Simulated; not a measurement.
# Cost against accuracy in the optics of CaCu2S2

Settings are changed, step by step, from a base run on CaCu2S2.

Main program and level: unnamed code; DFT, PBE, plane-wave PAW, default files, scalar-relativistic, independent-particle optical response without local fields.

Most raw output is cut from this account.

### Step 1. Set-up

It takes space group P-3m1 (No. 164, trigonal). Conventional cell: a = 3.940 Å, b = 3.940 Å, c = 6.523 Å, α = 90.00°, β = 90.00°, γ = 120.00°. Nearest to Cu lie 4 S at 2.41 Å. Nearest to Ca lie 6 S at 2.81 Å. Nearest to S lie 4 Cu at 2.41 Å and 3 Ca at 2.81 Å. Farther neighbours and most contacts between anions are not listed.

### Step 2. Spectrum

The spectrum is a sum over vertical transitions between filled and empty bands at the fixed density, so many empty bands are needed.

input.yaml

```yaml
crystal:
  lattice:
    - [3.9399999606, 0.0, 0.0]
    - [-1.9699999803, 3.4121400568, 0.0]
    - [0.0, 0.0, 6.523]
  atoms:
    - { symbol: Cu, position: [0.6666666667, 0.3333333333, 0.62351] }
    - { symbol: Cu, position: [0.3333333333, 0.6666666667, 0.37649] }
    - { symbol: Ca, position: [0.0, 0.0, 0.0] }
    - { symbol: S, position: [0.6666666667, 0.3333333333, 0.2537] }
    - { symbol: S, position: [0.3333333333, 0.6666666667, 0.7463] }
kpoints:
  mp_grid: { grid: [7, 7, 4] }
scf:
  occupations: { method: fixed }
hamiltonian:
  xc: pbe
  pseudopotentials: { kind: paw }
output:
  optics:
    e_range: [0, 14]
    de: 0.05
    sigma: 0.1
    nscf_kmesh: { grid: [9, 9, 4] }
    bands: { spectra_wanted_up_to: 14 }
```

On the command line:

```sh
> dft run input.yaml --threads 4 --pin off --max-ram 8192MiB --backend cpu --events-out ev --progress --plain --runs-dir out
```

The job ended after 2.1 min (4 threads of Intel Xeon at 2.50GHz (Skylake/Cascade Lake), shared host; peak memory 1.4 GiB).

This step gave:

```
electronic dielectric constant ε∞, mean over x, y and z (by symmetry where fewer were run)                                                          : 8.791
absorption onset, first axis (α over 10⁴ cm⁻¹, or the direct gap if that lies higher)                                                               : 1.174 eV
main peak of Im epsilon, first axis                                                                                                                 : 3.562 eV
photocurrent from vertical transitions in a film 500 nm thick on a perfect mirror (two passes), AM1.5G, no front reflection, all carriers collected : 39.89 mA/cm²
least direct gap on the mesh                                                                                                                        : 1.077 eV
bands summed                                                                                                                                        : 62
spectra valid up to                                                                                                                                 : 20.80 eV
program's estimate of the k-sum error in Im epsilon                                                                                                 : 0.15 %
electrons in the f-sum                                                                                                                              : 24.05
```

The Im ε has structure finer than the step of the table below, so its rows give means over 0.5 eV, whole bins alone (the curve runs from 0 to 14 eV). Peaks (eV: height): E ∥ x or y 3.55: 10.3, 7.05: 9.12, 7.90: 7.38; E ∥ z 2.95: 14.9, 7.00: 10.6.

Table of Im ε by photon energy; means over each step:

| photon energy (eV) | E ∥ x or y | E ∥ z |
| --- | --- | --- |
| 0.5 | 0 | 0 |
| 1.0 | 0.192 | 0.0671 |
| 1.5 | 0.952 | 1.21 |
| 2.0 | 1.55 | 1.67 |
| 2.5 | 4.68 | 2.91 |
| 3.0 | 8.19 | 13.4 |
| 3.5 | 9.22 | 9.21 |
| 4.0 | 7.85 | 7.26 |
| 4.5 | 7.64 | 7.54 |
| 5.0 | 6.13 | 7.40 |
| 5.5 | 4.94 | 6.62 |
| 6.0 | 7.88 | 6.64 |
| 6.5 | 8.44 | 7.46 |
| 7.0 | 8.63 | 9.73 |
| 7.5 | 6.60 | 6.27 |
| 8.0 | 7.23 | 6.42 |
| 8.5 | 5.92 | 5.00 |
| 9.0 | 4.76 | 4.15 |
| 9.5 | 2.87 | 3.28 |
| 10.0 | 2.15 | 2.31 |
| 10.5 | 1.96 | 2.13 |
| 11.0 | 1.86 | 1.84 |
| 11.5 | 1.84 | 2.06 |
| 12.0 | 1.70 | 1.67 |
| 12.5 | 1.53 | 1.31 |
| 13.0 | 1.20 | 1.25 |
| 13.5 | 1.09 | 1.10 |

### Step 3. Scissors of 0.4 eV

A scissors shift moves all empty bands up rigidly, as a cheap stand-in for the quasiparticle correction.

input.yaml, as its differences from that of step 2:

```diff
@@ -23,2 +23,3 @@
     sigma: 0.1
+    scissors: 0.4
     nscf_kmesh: { grid: [9, 9, 4] }
```

Run time: 1.9 min. Hardware: 4 threads; peak memory 1.4 GiB; 7.1 min of CPU time.

Numbers from this step:

* electronic dielectric constant ε∞, mean over x, y and z (by symmetry where fewer were run): 8.122
* absorption onset, first axis (α over 10⁴ cm⁻¹, or the direct gap if that lies higher): 1.530 eV
* main peak of Im epsilon, first axis: 3.962 eV
* photocurrent from vertical transitions in a film 500 nm thick on a perfect mirror (two passes), AM1.5G, no front reflection, all carriers collected: 27.12 mA/cm²
* least direct gap on the mesh: 1.477 eV
* bands summed: 61
* spectra valid up to: 20.52 eV
* electrons in the f-sum: 23.92

The runs together, line E ∥ x or y. Im ε, E ∥ x or y against photon energy; read off at these points:

```csv
photon energy (eV),base run,scissors of 0.4 eV
0.50,0,0
1.00,0.0517,0
1.50,0.952,0.299
2.00,1.49,1.03
2.50,4.76,1.68
2.90,8.88,4.76
3.00,8.44,6.14
3.50,10.0,7.88
4.00,7.86,10.2
4.50,7.75,7.85
4.60,8.15,7.50
5.00,5.92,8.15
5.50,4.75,5.71
6.00,8.08,4.61
6.50,8.64,8.33
7.00,9.10,8.48
7.50,6.18,8.93
7.90,7.38,6.18
8.00,7.32,6.60
8.50,5.86,7.23
9.00,4.88,5.78
9.50,2.79,4.34
10.00,2.11,2.50
10.50,1.95,2.14
11.00,1.84,1.90
11.50,1.86,1.85
12.00,1.66,1.84
12.50,1.56,1.68
13.00,1.22,1.35
13.50,1.08,1.21
14.00,0.986,1.07
```

ε∞ goes from 8.79 to 8.12, the least direct gap goes from 1.08 to 1.48 eV, the onset goes from 1.17 to 1.53 eV and the main peak goes from 3.56 to 3.96 eV, at about the same cost.

### Step 4. Scissors of 0.8 eV

The gap is opened by hand; the transitions move up and the static response falls.

input.yaml, as its differences from that of step 3:

```diff
@@ -23,3 +23,3 @@
     sigma: 0.1
-    scissors: 0.4
+    scissors: 0.8
     nscf_kmesh: { grid: [9, 9, 4] }
```

The job ended after 1.8 min (4 threads; peak memory 1.4 GiB; 7 min of CPU time).

Numbers from this step:

```
electronic dielectric constant ε∞, mean over x, y and z (by symmetry where fewer were run)                                                          : 7.581
absorption onset, first axis (α over 10⁴ cm⁻¹, or the direct gap if that lies higher)                                                               : 1.905 eV
main peak of Im epsilon, first axis                                                                                                                 : 4.362 eV
photocurrent from vertical transitions in a film 500 nm thick on a perfect mirror (two passes), AM1.5G, no front reflection, all carriers collected : 16.29 mA/cm²
least direct gap on the mesh                                                                                                                        : 1.877 eV
bands summed                                                                                                                                        : 60
spectra valid up to                                                                                                                                 : 20.61 eV
electrons in the f-sum                                                                                                                              : 23.80
```

The runs together, line E ∥ x or y. Table of Im ε, E ∥ x or y by photon energy; read off at these points:

```
photon energy (eV)  base run  scissors of 0.8 eV
             0.750         0                   0
             1.000    0.0517                   0
             1.250     0.699                   0
             1.500     0.952                   0
             1.750      1.17              0.0124
             2.000      1.49               0.597
             2.250      2.18               0.915
             2.500      4.76                1.12
             2.750      7.39                1.42
             2.900      8.88                1.68
             3.000      8.44                1.98
             3.250      7.84                3.89
             3.500      10.0                6.88
             3.550      10.3                7.39
             3.750      8.36                8.78
             4.000      7.86                7.76
             4.250      7.34                9.52
             4.350      7.20                10.3
             4.500      7.75                8.96
             4.600      8.15                8.07
             4.750      7.48                7.88
             5.000      5.92                7.50
             5.250      5.35                7.46
             5.500      4.75                7.83
             5.750      5.67                6.12
             6.000      8.08                5.48
             6.250      8.42                4.87
             6.500      8.64                4.97
             6.750      8.18                8.07
             7.000      9.10                8.47
             7.050      9.12                8.42
             7.250      7.65                8.58
             7.500      6.18                8.15
             7.750      7.19                8.92
             7.850      7.37                9.12
             7.900      7.38                8.93
             8.000      7.32                8.17
             8.250      6.67                6.04
             8.500      5.86                7.00
             8.750      5.52                7.35
             9.000      4.88                6.97
             9.250      3.71                5.89
             9.500      2.79                5.63
             9.750      2.27                5.11
            10.000      2.11                3.89
            10.250      2.08                2.99
            10.500      1.95                2.32
            10.750      1.90                2.11
            11.000      1.84                2.12
            11.250      1.89                1.99
            11.500      1.86                1.90
            11.750      1.76                1.85
            12.000      1.66                1.88
            12.250      1.77                1.85
            12.500      1.56                1.79
            12.750      1.18                1.67
            13.000      1.22                1.74
            13.250      1.18                1.67
            13.500      1.08                1.22
            13.750      1.03                1.22
            14.000     0.986                1.19
```

ε∞ goes from 8.79 to 7.58, the least direct gap goes from 1.08 to 1.88 eV, the onset goes from 1.17 to 1.90 eV and the main peak goes from 3.56 to 4.36 eV, at about the same cost.

### Step 5. Scissors of 1.2 eV

input.yaml, as its differences from that of step 4:

```diff
@@ -23,3 +23,3 @@
     sigma: 0.1
-    scissors: 0.8
+    scissors: 1.2
     nscf_kmesh: { grid: [9, 9, 4] }
```

It took 100 s on 4 threads; peak memory 1.4 GiB; 6.3 min of CPU time.

Numbers from this step:

- electronic dielectric constant ε∞, mean over x, y and z (by symmetry where fewer were run): 7.131
- absorption onset, first axis (α over 10⁴ cm⁻¹, or the direct gap if that lies higher): 2.287 eV
- main peak of Im epsilon, first axis: 4.762 eV
- photocurrent from vertical transitions in a film 500 nm thick on a perfect mirror (two passes), AM1.5G, no front reflection, all carriers collected: 8.782 mA/cm²
- least direct gap on the mesh: 2.277 eV
- bands summed: 59
- spectra valid up to: 19.91 eV
- electrons in the f-sum: 23.68

The runs together, line E ∥ x or y. Table of Im ε, E ∥ x or y by photon energy; read off at these points:

```csv
photon energy (eV),base run,scissors of 1.2 eV
0.50,0,0
1.00,0.0517,0
1.50,0.952,0
2.00,1.49,1.4e-5
2.50,4.76,0.776
2.90,8.88,1.12
3.00,8.44,1.22
3.50,10.0,2.41
4.00,7.86,8.03
4.50,7.75,8.04
4.60,8.15,8.91
4.75,7.48,10.3
5.00,5.92,8.07
5.50,4.75,7.24
6.00,8.08,7.10
6.50,8.64,5.24
7.00,9.10,6.65
7.50,6.18,8.40
7.90,7.38,8.15
8.00,7.32,8.32
8.25,6.67,9.12
8.50,5.86,7.03
9.00,4.88,7.32
9.50,2.79,6.34
10.00,2.11,5.41
10.50,1.95,3.54
11.00,1.84,2.24
11.50,1.86,2.05
12.00,1.66,1.89
12.50,1.56,1.88
13.00,1.22,1.73
13.50,1.08,1.79
14.00,0.986,1.17
```

ε∞ goes from 8.79 to 7.13, the least direct gap goes from 1.08 to 2.28 eV, the onset goes from 1.17 to 2.29 eV and the main peak goes from 3.56 to 4.76 eV, at about the same cost.

### Step 6. Scissors of 1.6 eV

input.yaml, as its differences from that of step 5:

```diff
@@ -23,3 +23,3 @@
     sigma: 0.1
-    scissors: 1.2
+    scissors: 1.6
     nscf_kmesh: { grid: [9, 9, 4] }
```

Run time: 1.7 min. Hardware: 4 threads; peak memory 1.4 GiB; 6.4 min of CPU time.

This step gave:

```
electronic dielectric constant ε∞, mean over x, y and z (by symmetry where fewer were run)                                                          : 6.747
absorption onset, first axis (α over 10⁴ cm⁻¹, or the direct gap if that lies higher)                                                               : 2.677 eV
main peak of Im epsilon, first axis                                                                                                                 : 5.162 eV
photocurrent from vertical transitions in a film 500 nm thick on a perfect mirror (two passes), AM1.5G, no front reflection, all carriers collected : 3.993 mA/cm²
least direct gap on the mesh                                                                                                                        : 2.677 eV
bands summed                                                                                                                                        : 58
spectra valid up to                                                                                                                                 : 19.47 eV
electrons in the f-sum                                                                                                                              : 23.56
```

The runs together, line E ∥ x or y. Table of Im ε, E ∥ x or y by photon energy; read off at these points:

| photon energy (eV) | base run | scissors of 1.6 eV |
| --- | --- | --- |
| 0.50 | 0 | 0 |
| 1.00 | 0.0517 | 0 |
| 1.50 | 0.952 | 0 |
| 2.00 | 1.49 | 0 |
| 2.50 | 4.76 | 0.00198 |
| 2.90 | 8.88 | 0.776 |
| 3.00 | 8.44 | 0.881 |
| 3.50 | 10.0 | 1.34 |
| 4.00 | 7.86 | 3.17 |
| 4.50 | 7.75 | 8.88 |
| 4.60 | 8.15 | 8.44 |
| 5.00 | 5.92 | 8.91 |
| 5.15 | 5.61 | 10.3 |
| 5.50 | 4.75 | 7.94 |
| 6.00 | 8.08 | 7.26 |
| 6.50 | 8.64 | 6.40 |
| 7.00 | 9.10 | 5.01 |
| 7.50 | 6.18 | 7.97 |
| 7.90 | 7.38 | 8.40 |
| 8.00 | 7.32 | 8.50 |
| 8.50 | 5.86 | 8.69 |
| 8.65 | 5.71 | 9.12 |
| 9.00 | 4.88 | 6.11 |
| 9.50 | 2.79 | 7.38 |
| 10.00 | 2.11 | 5.94 |
| 10.50 | 1.95 | 5.26 |
| 11.00 | 1.84 | 3.19 |
| 11.50 | 1.86 | 2.15 |
| 12.00 | 1.66 | 2.01 |
| 12.50 | 1.56 | 1.86 |
| 13.00 | 1.22 | 1.85 |
| 13.50 | 1.08 | 1.68 |
| 14.00 | 0.986 | 1.75 |

ε∞ goes from 8.79 to 6.75, the least direct gap goes from 1.08 to 2.68 eV, the onset goes from 1.17 to 2.68 eV and the main peak goes from 3.56 to 5.16 eV, at about the same cost.

### Step 7. Scissors of 2 eV

input.yaml, as its differences from that of step 6:

```diff
@@ -23,3 +23,3 @@
     sigma: 0.1
-    scissors: 1.6
+    scissors: 2.0
     nscf_kmesh: { grid: [9, 9, 4] }
```

The job ended after 1.7 min (4 threads; peak memory 1.3 GiB).

Numbers from this step:

| Property | Result |
| --- | --- |
| electronic dielectric constant ε∞, mean over x, y and z (by symmetry where fewer were run) | 6.414 |
| absorption onset, first axis (α over 10⁴ cm⁻¹, or the direct gap if that lies higher) | 3.077 eV |
| main peak of Im epsilon, first axis | 5.562 eV |
| photocurrent from vertical transitions in a film 500 nm thick on a perfect mirror (two passes), AM1.5G, no front reflection, all carriers collected | 1.405 mA/cm² |
| least direct gap on the mesh | 3.077 eV |
| bands summed | 57 |
| spectra valid up to | 19.59 eV |
| electrons in the f-sum | 23.41 |

The runs together, line E ∥ x or y. Im ε, E ∥ x or y against photon energy; read off at these points:

```csv
photon energy (eV),base run,scissors of 2 eV
0.50,0,0
1.00,0.0517,0
1.50,0.952,0
2.00,1.49,0
2.50,4.76,0
2.90,8.88,0.00198
3.00,8.44,0.0514
3.50,10.0,0.951
4.00,7.86,1.49
4.50,7.75,4.76
4.60,8.15,6.14
5.00,5.92,8.44
5.50,4.75,10.0
6.00,8.08,7.86
6.50,8.64,7.75
7.00,9.10,5.92
7.50,6.18,4.75
7.90,7.38,7.97
8.00,7.32,8.08
8.50,5.86,8.64
9.00,4.88,9.10
9.50,2.79,6.18
10.00,2.11,7.32
10.50,1.95,5.86
11.00,1.84,4.88
11.50,1.86,2.79
12.00,1.66,2.11
12.50,1.56,1.95
13.00,1.22,1.84
13.50,1.08,1.86
14.00,0.986,1.66
```

ε∞ goes from 8.79 to 6.41, the least direct gap goes from 1.08 to 3.08 eV, the onset goes from 1.17 to 3.08 eV and the main peak goes from 3.56 to 5.56 eV, at about the same cost.

### Step 8. The ladder

Times are for 4 threads of Intel Xeon at 2.50GHz (Skylake/Cascade Lake), shared host. The series side by side:

```csv
no.,run,least direct gap on the mesh (eV),"absorption onset, first axis (α over 10⁴ cm⁻¹, or the direct gap if that lies higher) (eV)","electronic dielectric constant ε∞, mean over x, y and z (by symmetry where fewer were run)","main peak of Im epsilon, first axis (eV)",time,memory (GiB)
1,spectrum,1.077,1.174,8.791,3.562,2.1 min,1.4
2,scissors of 0.4 eV,1.477,1.530,8.122,3.962,1.9 min,1.4
3,scissors of 0.8 eV,1.877,1.905,7.581,4.362,1.8 min,1.4
4,scissors of 1.2 eV,2.277,2.287,7.131,4.762,100 s,1.4
5,scissors of 1.6 eV,2.677,2.677,6.747,5.162,1.7 min,1.4
6,scissors of 2 eV,3.077,3.077,6.414,5.562,1.7 min,1.3
```

### Step 9. Results

- electronic dielectric constant ε∞, mean over x, y and z (by symmetry where fewer were run) (independent particles): 8.79
- absorption onset, first axis (α over 10⁴ cm⁻¹, or the direct gap if that lies higher): 1.17 eV
- main peak of Im epsilon, first axis: 3.56 eV
- photocurrent from vertical transitions in a film 500 nm thick on a perfect mirror (two passes), AM1.5G, no front reflection, all carriers collected: 39.9 mA/cm²

In words: ε∞ moves most in “scissors of 2 eV” (-27 %), “scissors of 1.6 eV” (-23 %) and “scissors of 1.2 eV” (-19 %). The absorption coefficient passes 10⁴ cm⁻¹ at 1.17 eV, in the infrared, so it absorbs across the visible. Across the runs of step 8 the least direct gap on the mesh runs from 1.08 eV (spectrum) to 3.08 eV (scissors of 2 eV). Excitons and phonon-assisted transitions are missing, and so are local fields; PBE gaps are as a rule too small, which pulls the onset down and ε∞ up. In the base run ε includes the program's bounded estimate of what the bands above those summed add.

[Logs are printed without paths, hosts, clocks, repeated set-up lines and the standing remarks that a program may print on its own settings, such as how far it seeks lower states.]

[Hosts, paths, dates, database ids (printed as entryN), source tags and the programs' standing remarks are cut or masked in the printed files.]
